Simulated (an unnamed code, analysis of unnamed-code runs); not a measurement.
# A hop of Zn in Al2ZnS4 (Fd-3m), charge 0, part 3 of 5

How high is the barrier when Zn changes place in Al2ZnS4 (Fd-3m)? The case: V_Zn hop (4.3 Å), charge 0, in a cell of 56 host atoms with 1 Zn taken out.

unnamed code; plane-wave PAW DFT, PBEsol; nudged elastic band between two relaxed defect structures.

So far. Step 2 (Relaxation of the start point, charge 0): After 120 cycles the residual stands at 0.0095, against 0.040 at cycle 61 and a least value of 0.0056. The cap of 120 cycles in the input ended the loop.

## (5) Nudged elastic band, charge 0

5 movable images are laid between the ends on a pair-potential path, which keeps atoms from colliding in the first guess. Each image feels the true force across the path and a spring force along it. The highest image is set to climb to the top of the path.

This step: plane-wave PAW DFT, PBEsol; nudged elastic band between two relaxed defect structures.

q0.neb/input.yaml

```yaml
crystal:
  lattice:
    - [9.9740448, 0.0, 0.0]
    - [0.0, 9.9740448, 0.0]
    - [0.0, 0.0, 9.9740448]
  atoms:
    - { symbol: Al, position: [0.37537853, 0.37581398, 0.62558931] }
    - { symbol: Al, position: [0.37748134, 0.87502929, 0.12545888] }
    - { symbol: Al, position: [0.87476166, 0.37784011, 0.12531249] }
    - { symbol: Al, position: [0.87513755, 0.87541961, 0.61602975] }
    - { symbol: Al, position: [0.37552705, 0.12555832, 0.87567588] }
    - { symbol: Al, position: [0.37734387, 0.62515245, 0.37489422] }
    - { symbol: Al, position: [0.87506526, 0.11577698, 0.37549829] }
    - { symbol: Al, position: [0.87477304, 0.62519683, 0.87800082] }
    - { symbol: Al, position: [0.12439916, 0.12436141, 0.62464505] }
    - { symbol: Al, position: [0.1237193, 0.62614394, 0.12603362] }
    - { symbol: Al, position: [0.62585232, 0.12413693, 0.12626246] }
    - { symbol: Al, position: [0.62602375, 0.62597245, 0.62406242] }
    - { symbol: Al, position: [0.12527182, 0.37558852, 0.87569657] }
    - { symbol: Al, position: [0.11552041, 0.87540695, 0.37538764] }
    - { symbol: Al, position: [0.62497936, 0.37785745, 0.37498095] }
    - { symbol: Al, position: [0.62482738, 0.87476094, 0.87779747] }
    - { symbol: Zn, position: [0.24985091, 0.25012902, 0.25178138] }
    - { symbol: Zn, position: [0.25000948, 0.75171187, 0.75018643] }
    - { symbol: Zn, position: [0.75150234, 0.25011044, 0.75024196] }
    - { symbol: Zn, position: [-0.00317114, -0.00281429, 0.00029885] }
    - { symbol: Zn, position: [-0.00308702, 0.50023772, 0.49727773] }
    - { symbol: Zn, position: [0.50009732, -0.00283867, 0.49728463] }
    - { symbol: Zn, position: [0.50067466, 0.50088246, 0.00093211] }
    - { symbol: S, position: [0.38322979, 0.11783488, 0.11619671] }
    - { symbol: S, position: [0.38329361, 0.61618095, 0.61771929] }
    - { symbol: S, position: [0.88447239, 0.11695538, 0.61705318] }
    - { symbol: S, position: [0.8862599, 0.61508149, 0.11513609] }
    - { symbol: S, position: [0.36628541, 0.36652479, 0.86658514] }
    - { symbol: S, position: [0.36269358, 0.86632487, 0.36644501] }
    - { symbol: S, position: [0.86605916, 0.36300214, 0.36638077] }
    - { symbol: S, position: [0.86597345, 0.86621275, 0.86307187] }
    - { symbol: S, position: [0.38273472, 0.3829159, 0.38506028] }
    - { symbol: S, position: [0.38264066, 0.88505481, 0.88313361] }
    - { symbol: S, position: [0.88477256, 0.38292364, 0.88303499] }
    - { symbol: S, position: [0.87947772, 0.87975741, 0.37991955] }
    - { symbol: S, position: [0.36664701, 0.13429803, 0.63434124] }
    - { symbol: S, position: [0.36544204, 0.63387415, 0.13383812] }
    - { symbol: S, position: [0.86664136, 0.13584813, 0.13381419] }
    - { symbol: S, position: [0.86670529, 0.63368984, 0.63595706] }
    - { symbol: S, position: [0.13408385, 0.36675826, 0.63431562] }
    - { symbol: S, position: [0.13550826, 0.86694998, 0.13375646] }
    - { symbol: S, position: [0.63366428, 0.36574861, 0.13390745] }
    - { symbol: S, position: [0.63349254, 0.86680697, 0.63591279] }
    - { symbol: S, position: [0.13409483, 0.13420887, 0.86692749] }
    - { symbol: S, position: [0.13554271, 0.6337121, 0.36688547] }
    - { symbol: S, position: [0.63349151, 0.13585272, 0.36701808] }
    - { symbol: S, position: [0.63363417, 0.63373008, 0.86578041] }
    - { symbol: S, position: [0.11747991, 0.38346496, 0.11613805] }
    - { symbol: S, position: [0.11671259, 0.88456629, 0.61697539] }
    - { symbol: S, position: [0.61584437, 0.3834255, 0.61778613] }
    - { symbol: S, position: [0.61462133, 0.88662967, 0.11502436] }
    - { symbol: S, position: [0.11662628, 0.11694233, 0.38475937] }
    - { symbol: S, position: [0.11751223, 0.61607716, 0.88345089] }
    - { symbol: S, position: [0.61592436, 0.11763091, 0.88358883] }
    - { symbol: S, position: [0.61463864, 0.61499943, 0.38665159] }
basis:
  ecutwfc: 420
  xc_grid: 2
hamiltonian:
  xc: pbesol
kpoints:
  mp_grid: { grid: [1, 1, 1], shift: [0.25, 0.25, 0.25] }
scf:
  occupations: { method: fermi_dirac, width: 0.01 }
  max_iter: 120
output:
  forces: true
neb:
  images: 5
  f_tol: 0.04
  climbing: true
  initial_path: idpp
  max_iterations: 45
  order_check: false
  final_atoms:
    - { symbol: Al, position: [0.37557762, 0.3729021, 0.62523432] }
    - { symbol: Al, position: [0.37507174, 0.87524697, 0.1347236] }
[... 1 atom line left out ...]
    - { symbol: Al, position: [0.87255858, 0.87561135, 0.62536018] }
[... 1 atom line left out ...]
    - { symbol: Al, position: [0.37494161, 0.63468213, 0.37494015] }
    - { symbol: Al, position: [0.87241938, 0.12529582, 0.37544921] }
[... 3 atom lines left out ...]
    - { symbol: Al, position: [0.62421812, 0.12470697, 0.12643213] }
[... 10 atom lines left out ...]
    - { symbol: Zn, position: [0.74984211, -0.24642882, 0.25338668] }
[... 6 atom lines left out ...]
    - { symbol: S, position: [0.37067997, 0.87088345, 0.37081754] }
[... 5 atom lines left out ...]
    - { symbol: S, position: [0.88749673, 0.88430137, 0.38423851] }
[... 7 atom lines left out ...]
    - { symbol: S, position: [0.63536876, 0.86395238, 0.63542219] }
[... 2 atom lines left out ...]
    - { symbol: S, position: [0.6352323, 0.13545565, 0.36392423] }
[... 4 atom lines left out ...]
    - { symbol: S, position: [0.61678539, 0.88374313, 0.11461337] }
[... 3 atom lines left out ...]
    - { symbol: S, position: [0.61675737, 0.61472042, 0.38354805] }
```

The run is started by

```
> dft run input.yaml --threads 4 --pin off --max-ram 7536MiB --backend cpu --events-out ev --progress --plain --runs-dir out
```

Numbers of over 12 decimals in the logs are rounded to 6 here.

Log:

```text
[...]
Warning: neb: disabling space-group detection — the band's intermediate images generally break the endpoint symmetry, so the full k-mesh is solved, and no spatial operation symmetrises the density, except that a semilocal band can use its path's symmetry [...]
[...]
parallel-image band execution: 4 concurrent image workers
NEB image 0
Crystal: 55 atoms, lattice volume = 992.234 Å³
Basis set: ecut = 420 eV, 19381 PW (Γ), exchange–correlation on 144×144×144 points (8 copies of the dense FFT grid, shifted against one another)
Bands: 217, of which v1, the nominal top of the filled ones, is band 162 counted from 1 (161 counted from 0)
Symmetry: 1 space group operations
k-points: 1
[...]
SCF iter   1: F=—  HF=-59731.999667 eV  |F-HF|=—  |Δ(HF+E_count)|=         —  Δρ=8.32e-3  dr2=1.77e0  ethr=1.77e-3  ⟨swp⟩=7.0  Hψ=1027  notcnv=0  defer=31
[...]
SCF iter  13: F=-59731.624804 eV  HF=-59731.624804 eV  |F-HF|=1.02e-7  |Δ(HF+E_count)|=   1.12e-8  Δρ=2.60e-6  dr2=7.75e-8  ethr=3.09e-11  ⟨swp⟩=4.0  Hψ=673  notcnv=0
SCF 1 converged in 13 iterations: F = -59731.624804 eV  dr2 = 7.75e-8
[...]
NSCF: frozen V_eff on 1 k-points
NEB image 6
SCF iter   1: F=—  HF=-59731.999738 eV  |F-HF|=—  |Δ(HF+E_count)|=         —  Δρ=8.36e-3  dr2=1.79e0  ethr=1.77e-3  ⟨swp⟩=7.0  Hψ=1027  notcnv=0  defer=31
[...]
SCF iter  13: F=-59731.624567 eV  HF=-59731.624567 eV  |F-HF|=7.94e-8  |Δ(HF+E_count)|=   5.98e-8  Δρ=2.09e-6  dr2=8.68e-8  ethr=3.09e-11  ⟨swp⟩=4.0  Hψ=676  notcnv=0
SCF 2 converged in 13 iterations: F = -59731.624567 eV  dr2 = 8.68e-8
[...]
NEB end point (image 0): max|allowed force component| = 9.075e-3 eV/Å (the criterion of neb.relax_end_points is 1.000e-2)
NEB end point (image 6): max|allowed force component| = 1.764e-2 eV/Å (the criterion of neb.relax_end_points is 1.000e-2)
NEB image 1
SCF iter   1: F=—  HF=-59731.202684 eV  |F-HF|=—  |Δ(HF+E_count)|=         —  Δρ=9.60e-3  dr2=2.43e0  ethr=1.77e-3  ⟨swp⟩=7.0  Hψ=1026  notcnv=0  defer=32
[...]
SCF iter  14: F=-59730.819826 eV  HF=-59730.819826 eV  |F-HF|=1.32e-8  |Δ(HF+E_count)|=   1.04e-8  Δρ=8.25e-7  dr2=2.14e-8  ethr=3.09e-11  ⟨swp⟩=2.0  Hψ=547  notcnv=0
SCF 3 converged in 14 iterations: F = -59730.819826 eV  dr2 = 2.14e-8
NEB image 2
SCF iter   1: F=—  HF=-59730.274666 eV  |F-HF|=—  |Δ(HF+E_count)|=         —  Δρ=8.80e-3  dr2=1.83e0  ethr=1.77e-3  ⟨swp⟩=7.0  Hψ=1026  notcnv=0  defer=32
[...]
SCF iter  10: F=-59729.899356 eV  HF=-59729.899356 eV  |F-HF|=1.02e-8  |Δ(HF+E_count)|=   1.95e-7  Δρ=2.70e-6  dr2=6.99e-8  ethr=3.09e-11  ⟨swp⟩=3.0  Hψ=795  notcnv=0
SCF 4 converged in 10 iterations: F = -59729.899356 eV  dr2 = 6.99e-8
NEB image 3
SCF iter   1: F=—  HF=-59729.936949 eV  |F-HF|=—  |Δ(HF+E_count)|=         —  Δρ=8.50e-3  dr2=1.62e0  ethr=1.77e-3  ⟨swp⟩=7.0  Hψ=1024  notcnv=0  defer=30
[...]
SCF iter  10: F=-59729.570012 eV  HF=-59729.570012 eV  |F-HF|=1.41e-8  |Δ(HF+E_count)|=   2.89e-9  Δρ=2.56e-6  dr2=7.52e-8  ethr=3.09e-11  ⟨swp⟩=3.0  Hψ=711  notcnv=0
SCF 5 converged in 10 iterations: F = -59729.570012 eV  dr2 = 7.52e-8
NEB image 4
SCF iter   1: F=—  HF=-59730.266583 eV  |F-HF|=—  |Δ(HF+E_count)|=         —  Δρ=8.90e-3  dr2=1.90e0  ethr=1.77e-3  ⟨swp⟩=7.0  Hψ=1025  notcnv=0  defer=31
[...]
SCF iter  10: F=-59729.885060 eV  HF=-59729.885060 eV  |F-HF|=2.47e-10  |Δ(HF+E_count)|=   1.94e-7  Δρ=2.56e-6  dr2=8.20e-8  ethr=3.09e-11  ⟨swp⟩=3.0  Hψ=743  notcnv=0
SCF 6 converged in 10 iterations: F = -59729.885060 eV  dr2 = 8.20e-8
NEB image 5
SCF iter   1: F=—  HF=-59731.204752 eV  |F-HF|=—  |Δ(HF+E_count)|=         —  Δρ=9.73e-3  dr2=2.52e0  ethr=1.77e-3  ⟨swp⟩=8.0  Hψ=1026  notcnv=0  defer=33
[...]
SCF iter  14: F=-59730.812049 eV  HF=-59730.812049 eV  |F-HF|=8.35e-9  |Δ(HF+E_count)|=   5.22e-9  Δρ=6.97e-7  dr2=1.46e-8  ethr=3.09e-11  ⟨swp⟩=3.0  Hψ=543  notcnv=0
SCF 7 converged in 14 iterations: F = -59730.812049 eV  dr2 = 1.46e-8
NEB iter   1: max|band force component| = 2.601e0 eV/Å  barrier→ = 2.0548 eV  barrier← = 2.0546 eV  Δτ_max = 0.1437 Å  (84 SCF iters)
NEB image 1
[...]
iter 1 solved again at ethr=3.65e-5 eV; its pass at ethr=3.10e-3 eV (dr2=1.18e-1 eV) is discarded
[...]
SCF iter  12: F=-59731.162883 eV  HF=-59731.162883 eV  |F-HF|=3.25e-8  |Δ(HF+E_count)|=   6.56e-8  Δρ=1.49e-6  dr2=4.40e-8  ethr=3.09e-11  ⟨swp⟩=2.0  Hψ=618  notcnv=0
SCF 8 converged in 12 iterations: F = -59731.162883 eV  dr2 = 4.40e-8
NEB image 2
[...]
SCF iter   9: F=-59730.770638 eV  HF=-59730.770638 eV  |F-HF|=4.44e-8  |Δ(HF+E_count)|=   1.58e-7  Δρ=1.81e-6  dr2=8.61e-8  ethr=3.09e-11  ⟨swp⟩=3.0  Hψ=748  notcnv=0
SCF 9 converged in 9 iterations: F = -59730.770638 eV  dr2 = 8.61e-8
NEB image 3
[...]
SCF iter   9: F=-59730.703752 eV  HF=-59730.703752 eV  |F-HF|=1.72e-8  |Δ(HF+E_count)|=   2.22e-8  Δρ=1.44e-6  dr2=1.87e-8  ethr=3.09e-11  ⟨swp⟩=4.0  Hψ=622  notcnv=0
SCF 10 converged in 9 iterations: F = -59730.703752 eV  dr2 = 1.87e-8
NEB image 4
[...]
SCF iter   9: F=-59730.771150 eV  HF=-59730.771150 eV  |F-HF|=8.93e-9  |Δ(HF+E_count)|=   1.49e-7  Δρ=1.53e-6  dr2=5.07e-8  ethr=3.09e-11  ⟨swp⟩=3.0  Hψ=749  notcnv=0
SCF 11 converged in 9 iterations: F = -59730.771150 eV  dr2 = 5.07e-8
NEB image 5
[...]
SCF iter  12: F=-59731.159397 eV  HF=-59731.159397 eV  |F-HF|=2.43e-8  |Δ(HF+E_count)|=   6.58e-8  Δρ=1.47e-6  dr2=3.46e-8  ethr=3.09e-11  ⟨swp⟩=2.0  Hψ=618  notcnv=0
SCF 12 converged in 12 iterations: F = -59731.159397 eV  dr2 = 3.46e-8
NEB iter   2: max|band force component| = 1.002e0 eV/Å  barrier→ = 0.9211 eV  barrier← = 0.9208 eV  Δτ_max = 0.1142 Å  (51 SCF iters)
NEB image 1
[...]
SCF iter  11: F=-59731.203957 eV  HF=-59731.203957 eV  |F-HF|=6.47e-8  |Δ(HF+E_count)|=   2.09e-8  Δρ=1.65e-6  dr2=6.08e-8  ethr=3.09e-11  ⟨swp⟩=4.0  Hψ=597  notcnv=0
SCF 13 converged in 11 iterations: F = -59731.203957 eV  dr2 = 6.08e-8
NEB image 2
[...]
SCF iter   9: F=-59730.893820 eV  HF=-59730.893820 eV  |F-HF|=5.51e-8  |Δ(HF+E_count)|=   1.00e-7  Δρ=2.17e-6  dr2=6.89e-8  ethr=3.09e-11  ⟨swp⟩=3.0  Hψ=710  notcnv=0
SCF 14 converged in 9 iterations: F = -59730.893820 eV  dr2 = 6.89e-8
NEB image 3
[...]
NEB iter   6: max|band force component| = 5.814e-2 eV/Å  barrier→ = 0.6826 eV  barrier← = 0.6823 eV  CI = image 2  Δτ_max = 0.0429 Å  (34 SCF iters)
NEB image 1
[...]
SCF iter   8: F=-59731.170526 eV  HF=-59731.170526 eV  |F-HF|=2.48e-8  |Δ(HF+E_count)|=   2.22e-8  Δρ=1.46e-6  dr2=2.18e-8  ethr=3.09e-11  ⟨swp⟩=4.0  Hψ=624  notcnv=0
SCF 33 converged in 8 iterations: F = -59731.170526 eV  dr2 = 2.18e-8
NEB image 2
[...]
SCF iter   7: F=-59730.942711 eV  HF=-59730.942711 eV  |F-HF|=1.61e-8  |Δ(HF+E_count)|=   2.56e-8  Δρ=1.20e-6  dr2=2.16e-8  ethr=3.09e-11  ⟨swp⟩=4.0  Hψ=642  notcnv=0
SCF 34 converged in 7 iterations: F = -59730.942711 eV  dr2 = 2.16e-8
NEB image 3
[...]
SCF iter   7: F=-59730.954572 eV  HF=-59730.954572 eV  |F-HF|=1.46e-9  |Δ(HF+E_count)|=   1.21e-8  Δρ=6.20e-7  dr2=8.61e-9  ethr=3.09e-11  ⟨swp⟩=4.0  Hψ=545  notcnv=0
SCF 35 converged in 7 iterations: F = -59730.954572 eV  dr2 = 8.61e-9
NEB image 4
[...]
SCF iter   6: F=-59730.970014 eV  HF=-59730.970015 eV  |F-HF|=2.33e-8  |Δ(HF+E_count)|=   8.77e-8  Δρ=1.68e-6  dr2=6.58e-8  ethr=3.09e-11  ⟨swp⟩=4.0  Hψ=676  notcnv=0
SCF 36 converged in 6 iterations: F = -59730.970014 eV  dr2 = 6.58e-8
NEB image 5
[...]
SCF iter   7: F=-59731.255666 eV  HF=-59731.255666 eV  |F-HF|=4.40e-8  |Δ(HF+E_count)|=   4.56e-8  Δρ=1.87e-6  dr2=5.42e-8  ethr=3.09e-11  ⟨swp⟩=3.0  Hψ=713  notcnv=0
SCF 37 converged in 7 iterations: F = -59731.255666 eV  dr2 = 5.42e-8
NEB image 1
[...]
NEB image 3
[...]
NEB image 4
[...]
NEB image 5
[...]
NEB image 2
[...]
the band table was solved once a step of the walk had ended and its energy, with any forces and stress, was formed, with the checks that follow a solve (763 applications of the Hamiltonian). They found nothing against the state; [...]
NEB iter   7: max|band force component| = 2.388e-2 eV/Å  barrier→ = 0.6821 eV  barrier← = 0.6819 eV  CI = image 2  Δτ_max = 0.0000 Å  (35 SCF iters)
SCF converged after 7 iterations
Free energy (F): -59730.942711 eV
[...]
Internal energy: -59730.939314 eV  (E = F + TS)
E sigma→0 (E₀):  -59730.941012 eV
Entropy (-TS):   -0.003397 eV (-0.062 meV/atom)
Fermi energy:    5.988751 eV
[...]
--- Forces (eV/Å), atoms counted from 1 ---
  atom   1  Al     0.00416408     0.00179292    -0.00497634
  atom   2  Al    -0.00432330     0.00406379     0.00828267
  [... 1 atom left out ...]
  atom   4  Al    -0.00034315     0.00072267     0.01065415
  [... 2 atoms left out ...]
  atom   7  Al    -0.00014732     0.00792232     0.00127171
  [... 14 atoms left out ...]
  atom  22  Zn    -0.00041802    -0.00011290     0.00780795
  [... 6 atoms left out ...]
  atom  29  S     -0.00135001    -0.00398202    -0.00589414
  [... 5 atoms left out ...]
  atom  35  S      0.00846926    -0.00104061    -0.00396862
  [... 7 atoms left out ...]
  atom  43  S      0.00143819    -0.00318681     0.01141655
  [... 2 atoms left out ...]
  atom  46  S      0.00208268     0.00401831    -0.00289769
  [... 4 atoms left out ...]
  atom  51  S     -0.00406858    -0.00235041    -0.00370061
  [... 3 atoms left out ...]
  atom  55  S     -0.00204081    -0.01020191    -0.00474859
  max |Σ_I F_I| component: 3.62e-5 eV/Å
--- Band table (eV) ---
[...]
this run last wrote the band of iteration 7 to <dir>
--- NEB band (7 images, 7 band iterations, 335 SCF iterations) ---
  forward barrier  = 0.682094 eV
  backward barrier = 0.681856 eV
  lagrangian_above_aufbau_ev (what the smearing adds, to first order; not taken off the barriers): saddle image -0.000674 eV, end points -0.027097 and -0.026758 eV
  climbing image's point = of an order that was not read
  energies are F+E_penalty+E_count in eV, relative to image 0
  image     s (Å)  Δ vs image 0  max|band force component| (eV/Å)
      0    0.0000      0.000000                                 —
      1    0.8264      0.454278                          1.885e-2
  *   2    1.6527      0.682094                          1.093e-2
      3    2.3310      0.670232                          2.388e-2
      4    3.0093      0.654790                          1.621e-2
      5    3.6873      0.369139                          1.246e-2
      6    4.3653      0.000237                                 —
  climbing-image geometry (image 2):
  cell:  # Å, volume = 992.2336 Å³
    - [9.9740448, 0.0, 0.0]
    - [0.0, 9.9740448, 0.0]
    - [0.0, 0.0, 9.9740448]
  atoms:
    - { symbol: Al, position: [0.374995, 0.374162, 0.626625] }
    - { symbol: Al, position: [0.377283, 0.873697, 0.126697] }
    - { symbol: Al, position: [0.874211, 0.375812, 0.124796] }
    - { symbol: Al, position: [0.874295, 0.875740, 0.621058] }
    - { symbol: Al, position: [0.375004, 0.126597, 0.874193] }
    - { symbol: Al, position: [0.377272, 0.626719, 0.373704] }
    - { symbol: Al, position: [0.874293, 0.121081, 0.375758] }
    - { symbol: Al, position: [0.874208, 0.624744, 0.875854] }
    - { symbol: Al, position: [0.123106, 0.125605, 0.625612] }
    - { symbol: Al, position: [0.127192, 0.625791, 0.125815] }
    - { symbol: Al, position: [0.625965, 0.123986, 0.124577] }
    - { symbol: Al, position: [0.625983, 0.624588, 0.623993] }
    - { symbol: Al, position: [0.124781, 0.375417, 0.875421] }
    - { symbol: Al, position: [0.115088, 0.875491, 0.375520] }
    - { symbol: Al, position: [0.624481, 0.383294, 0.376230] }
    - { symbol: Al, position: [0.624545, 0.876130, 0.883212] }
    - { symbol: Zn, position: [0.252544, 0.248236, 0.252452] }
    - { symbol: Zn, position: [0.252578, 0.752409, 0.748279] }
    - { symbol: Zn, position: [0.750047, 0.249045, 0.749124] }
    - { symbol: Zn, position: [-0.002763, -0.003194, 0.001938] }
    - { symbol: Zn, position: [-0.002785, 0.501875, 0.496838] }
    - { symbol: Zn, position: [0.597306, -0.094593, 0.405115] }
    - { symbol: Zn, position: [0.501409, 0.501188, 0.001278] }
    - { symbol: S, position: [0.382888, 0.116090, 0.114740] }
    - { symbol: S, position: [0.382897, 0.614727, 0.616089] }
    - { symbol: S, position: [0.883439, 0.116746, 0.616755] }
    - { symbol: S, position: [0.889036, 0.611197, 0.111243] }
    - { symbol: S, position: [0.365390, 0.368423, 0.868433] }
    - { symbol: S, position: [0.369603, 0.865699, 0.365715] }
    - { symbol: S, position: [0.865271, 0.365419, 0.365848] }
    - { symbol: S, position: [0.865363, 0.865838, 0.865462] }
    - { symbol: S, position: [0.383060, 0.384696, 0.385187] }
    - { symbol: S, position: [0.383144, 0.885164, 0.884711] }
    - { symbol: S, position: [0.884318, 0.382540, 0.882564] }
    - { symbol: S, position: [0.872616, 0.882826, 0.382850] }
    - { symbol: S, position: [0.360696, 0.138863, 0.638883] }
    - { symbol: S, position: [0.366740, 0.633283, 0.133286] }
    - { symbol: S, position: [0.867813, 0.135894, 0.133743] }
    - { symbol: S, position: [0.867850, 0.633720, 0.635917] }
    - { symbol: S, position: [0.130752, 0.368195, 0.634365] }
    - { symbol: S, position: [0.134579, 0.866380, 0.135639] }
    - { symbol: S, position: [0.633264, 0.366345, 0.135054] }
    - { symbol: S, position: [0.634129, 0.864238, 0.633646] }
    - { symbol: S, position: [0.130780, 0.134373, 0.868193] }
    - { symbol: S, position: [0.134572, 0.635616, 0.366405] }
    - { symbol: S, position: [0.634113, 0.133816, 0.364250] }
    - { symbol: S, position: [0.633235, 0.634909, 0.866409] }
    - { symbol: S, position: [0.118802, 0.383023, 0.116384] }
    - { symbol: S, position: [0.115205, 0.884506, 0.616141] }
    - { symbol: S, position: [0.616107, 0.383706, 0.617361] }
    - { symbol: S, position: [0.617628, 0.885555, 0.122358] }
    - { symbol: S, position: [0.115215, 0.116098, 0.384514] }
    - { symbol: S, position: [0.118815, 0.616396, 0.883024] }
    - { symbol: S, position: [0.616116, 0.117212, 0.883713] }
    - { symbol: S, position: [0.617593, 0.622386, 0.385597] }
```

Elapsed: 9.7 min, on 4 threads of Arm Neoverse V1, shared host; peak memory 5.1 GiB.

Images along the path:

```
image  path (Å)  energy (eV)     Zn22: x, y, z (Å)
    0     0.000       0.0000  4.988, -0.028, 4.960
    1     0.826       0.4543  5.471, -0.483, 4.505
    2     1.653       0.6821  5.958, -0.943, 4.041
    3     2.331       0.6702  6.305, -1.327, 3.659
    4     3.009       0.6548  6.682, -1.705, 3.282
    5     3.687       0.3691  7.083, -2.087, 2.899
    6     4.365       0.0002  7.479, -2.458, 2.527
```

Numbers from this step:

```yaml
free_energy: -59730.9427 eV
smearing_term_ts: 0.003397 eV
barrier_forward: 0.6821 eV
barrier_backward: 0.6819 eV
end_less_start: 2.37e-4 eV
hop_length: 4.246 Å
```

Track of the atom that was set to move:

```
image  x (Å)   y (Å)  z (Å)  nearest neighbour  distance (Å)
    0  4.988  -0.028   4.96                  S         2.299
    1  5.471  -0.483  4.505                  S         2.231
    2  5.958  -0.943  4.041                  S         2.339
    3  6.305  -1.327  3.659                  S         2.446
    4  6.682  -1.705  3.282                  S         2.276
    5  7.083  -2.087  2.899                  S         2.233
    6  7.479  -2.458  2.527                  S           2.3
```

The band met its tolerance of 0.04 eV/Å after 7 iterations, with image 2 on top (the start counts as 0). Zn22, which moves farthest between the ends, has 4 S at 2.30 to 2.35 Å nearest at the start and 3 S at 2.34 Å at the top.

(Part 3 of 5 ends here.)

[Logs are printed without paths, hosts, clocks, repeated set-up lines and the standing remarks that a program may print on its own settings, such as how far it seeks lower states.]

[Hosts, paths, dates, database ids (printed as entryN), source tags and the programs' standing remarks are cut or masked in the printed files.]
